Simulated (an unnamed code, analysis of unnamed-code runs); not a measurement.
# Reproducing a measured hyperfine coupling: Mn2+ on a Ca site in CaF2, part 2 of 2

How near does this set-up come to the measured hyperfine coupling? Subject: Mn2+ on a Ca site in CaF2. Set-up: LDA, 96-site cell, LDA lattice, 420 eV, k: the single point 1/4 1/4 1/4 then 2x2x2 shifted 0.5 0.5 0.5. The model is a cell of 96 host atoms with 1 Ca taken out and 1 Mn put in. The isotropic coupling follows from the spin density at the nucleus, the nuclear g-factor and the total spin. A local or semilocal functional is the cheapest first rung.

unnamed code; LDA, 96-site cell, LDA lattice, 420 eV, k: the single point 1/4 1/4 1/4 then 2x2x2 shifted 0.5 0.5 0.5.

So far: Set-up; Relaxation, charge 0.

### 2. Relaxation, charge 0 (continued)

Level of this step: plane-wave PAW DFT, LDA; relaxation of all atoms of a defect supercell (unnamed code).

Relaxation path:

| step | energy less that of the first step (eV) | largest force component (eV/Å) |
| --- | --- | --- |
| 1 | 0.0000 | 0.2781 |
| 2 | -0.1280 | 0.0327 |
| 3 | -0.1317 | 0.0119 |

The run keeps the 12 symmetry operations that it works with, so distortions that break them were not tested.

The atoms that moved most (Å):

| atom | dx | dy | dz | length |
| --- | --- | --- | --- | --- |
| F89 | -0.037 | -0.037 | -0.037 | 0.065 |
| F12 | 0.037 | 0.037 | 0.037 | 0.065 |
| F70 | -0.037 | 0.037 | -0.037 | 0.065 |
| F47 | 0.037 | -0.037 | -0.037 | 0.065 |
| F81 | -0.037 | -0.037 | 0.037 | 0.065 |
| F54 | -0.037 | 0.037 | 0.037 | 0.065 |
| F31 | 0.037 | -0.037 | 0.037 | 0.065 |
| F20 | 0.037 | 0.037 | -0.037 | 0.065 |

Neighbours of Mn85 at the end:

| atom | distance (Å) |
| --- | --- |
| F89 | 2.241 |
| F12 | 2.241 |
| F47 | 2.241 |
| F81 | 2.241 |
| F70 | 2.241 |
| F31 | 2.241 |
| F20 | 2.241 |
| F54 | 2.241 |

This step gave:

* free energy: -109795.5866 eV
* total moment: 5 μB
* integral of the absolute spin density: 5.008 μB
* spin contamination: 0.002974

The relaxation ends 1.4 meV an atom lower, with a largest force component of 0.012 eV/Å.

### 3. Contact spin densities

The relaxed structure is kept, and the final numbers are taken at the final level and k-points.

This step: plane-wave PAW DFT, LDA; single point of a defect supercell.

Input file point/input.yaml:

```yaml
crystal:
  lattice:
    - [10.6523158, 0.0, 0.0]
    - [0.0, 10.6523158, 0.0]
    - [0.0, 0.0, 10.6523158]
  atoms:
    - { symbol: Ca, position: [0.0, 0.0, 0.0] }
    - { symbol: Ca, position: [-2.16e-07, 0.250116575, 0.250116575] }
[... 9 atom lines left out ...]
    - { symbol: F, position: [0.378518339, 0.378518339, 0.378518339] }
[... 7 atom lines left out ...]
    - { symbol: F, position: [0.378518159, 0.378518159, 0.621481719] }
[... 10 atom lines left out ...]
    - { symbol: F, position: [0.378518159, 0.621481719, 0.378518159] }
[... 8 atom lines left out ...]
    - { symbol: Ca, position: [0.251170542, 0.748829458, 0.5] }
[... 6 atom lines left out ...]
    - { symbol: F, position: [0.378518281, 0.621481841, 0.621481841] }
[... 6 atom lines left out ...]
    - { symbol: F, position: [0.621481719, 0.378518159, 0.378518159] }
[... 15 atom lines left out ...]
    - { symbol: F, position: [0.621481841, 0.378518281, 0.621481841] }
[... 3 atom lines left out ...]
    - { symbol: Ca, position: [0.5, 0.748829458, 0.251170542] }
    - { symbol: Ca, position: [0.748829458, 0.5, 0.251170542] }
[... 5 atom lines left out ...]
    - { symbol: F, position: [0.621481841, 0.621481841, 0.378518281] }
[... 3 atom lines left out ...]
    - { symbol: Mn, position: [0.5, 0.5, 0.5], spin: 5.0 }
[... 3 atom lines left out ...]
    - { symbol: F, position: [0.621481661, 0.621481661, 0.621481661] }
[... 6 atom lines left out ...]
    - { symbol: F, position: [0.874975125, 0.874975125, 0.874975125] }
basis:
  ecutwfc: 420
  xc_grid: 2
hamiltonian:
  xc: lda
kpoints:
  mp_grid: { grid: [2, 2, 2], shift: [0.5, 0.5, 0.5] }
magnetization:
  spin_polarized: true
  initial_magnetization: 5
  spin_locking: { lock_magnetization: hard }
scf:
  occupations: { method: fermi_dirac, width: 0.01 }
  max_iter: 120
output:
  forces: true
  efg: {}
  eigenvalues: true
```

Run with:

```sh
> dft run input.yaml --threads 2 --pin off --max-ram 4710MiB --backend cpu --events-out ev --progress --plain --runs-dir out
```

Numbers of over 12 decimals in the logs are rounded to 6 here.

What it wrote:

```text
[...]
Warning: the atoms were moved onto the symmetric positions of the space group found under crystal.symmetry.tolerance 1.0e-5 (fractional; [...]
[...]
Crystal: 96 atoms, lattice volume = 1208.738 Å³
Basis set: ecut = 420 eV, 23583 PW (Γ), exchange–correlation on 144×144×144 points (8 copies of the dense FFT grid, shifted against one another)
Bands: 485, of which v1, the nominal top of the filled ones, is band 387 counted from 1 (386 counted from 0)
Symmetry: 48 space group operations
[...]
k-points: 1 of 8
[...]
Starting moments: Σ|m| = 5 μB on 1 of 96 sites
[...]
SCF iter   1: F=—  HF=-109920.616860 eV  |F-HF|=—  |Δ(HF+E_count)|=         —  Δρ=1.51e-1 (↑9.07e-2 ↓1.51e-1)  dr2=6.42e2  dr2_m=2.50e1  M=5.000 μB ∫|m|=5.067 μB  β_m=0.30  ethr=3.10e-3  ⟨swp⟩=10.0  Hψ=5356  notcnv=0
[...]
atom  47  F  V_zz =    +2.240945   η = 0.0000   by run symmetry: allowed
[...]
atom  54  F  V_zz =    +2.240945   η = 0.0000   by run symmetry: allowed
[...]
atom  70  F  V_zz =    +2.240945   η = 0.0000   by run symmetry: allowed
[...]
atom  81  F  V_zz =    +2.240945   η = 0.0000   by run symmetry: allowed
[...]
atom  85  Mn V_zz =    +0.000000   η = 0.0000   by run symmetry: forbidden
[...]
atom  89  F  V_zz =    +2.240945   η = 0.0000   by run symmetry: allowed
[...]
--- Band table (eV) ---
[...]
[key lines of the parts left out:]
SCF converged after 16 iterations
Magnetization: 5.0000 μB (389.0000 up, 384.0000 down)
Free energy (F): -109795.586623 eV
Fermi energy:    8.164654 (↑ 8.931894, ↓ 6.629538) eV
```

Elapsed: 2.3 min, on 2 threads of Arm Neoverse V1, shared host; peak memory 3 GiB; 4.5 min of CPU time.

The column dr2 measures how far the density is from self-consistency, as an energy; F and HF (Harris–Foulkes) agree once it is small.

This step gave:

* free energy: -109795.5866 eV
* total moment: 5 μB
* integral of the absolute spin density: 5.008 μB
* spin contamination: 0.002974

The largest moments in the atoms' spheres: Mn85 4.29, F70 0.03, F89 0.03, F81 0.03, F31 0.03, F47 0.03 μB.

Isotropic hyperfine couplings from the contact spin densities (Fermi contact term with core polarisation, no dipolar part), the largest:

| atom | isotope | distance from the centre (Å) | contact spin density (e/Å³) | A (MHz) |
| --- | --- | --- | --- | --- |
| Mn85 | 55Mn | 0.00 | -4.84 | -158.5 |
| F12 | 19F | 2.24 | 0.299 | 37.3 |
| F20 | 19F | 2.24 | 0.299 | 37.3 |
| F31 | 19F | 2.24 | 0.299 | 37.3 |
| F47 | 19F | 2.24 | 0.299 | 37.3 |
| F54 | 19F | 2.24 | 0.299 | 37.3 |
| F70 | 19F | 2.24 | 0.299 | 37.3 |
| F81 | 19F | 2.24 | 0.299 | 37.3 |
| F89 | 19F | 2.24 | 0.299 | 37.3 |
| F6 | 19F | 4.41 | 0.00130 | 0.2 |

### 4. Summary of results

| Item | Value |
| --- | --- |
| 55Mn, isotropic | -158.5 MHz |
| integral of the absolute spin density | 5.01 μB |
| time of the whole chain | 6.3 min on 2 threads |

**Reading.** 55Mn, isotropic: computed -158.5 MHz, measured -293.2 MHz; 134.7 MHz (46 %) smaller in size than the measurement. Only the isotropic (Fermi contact) part is computed, with core polarisation; no vibrational averaging.

[Logs are printed without paths, hosts, clocks, repeated set-up lines and the standing remarks that a program may print on its own settings, such as how far it seeks lower states.]

[Hosts, paths, dates, database ids (printed as entryN), source tags and the programs' standing remarks are cut or masked in the printed files.]

[For some hosts the program warned that the k-mesh of the response run may be too coarse for force constants and the static dielectric constant; such warnings are not shown here.]
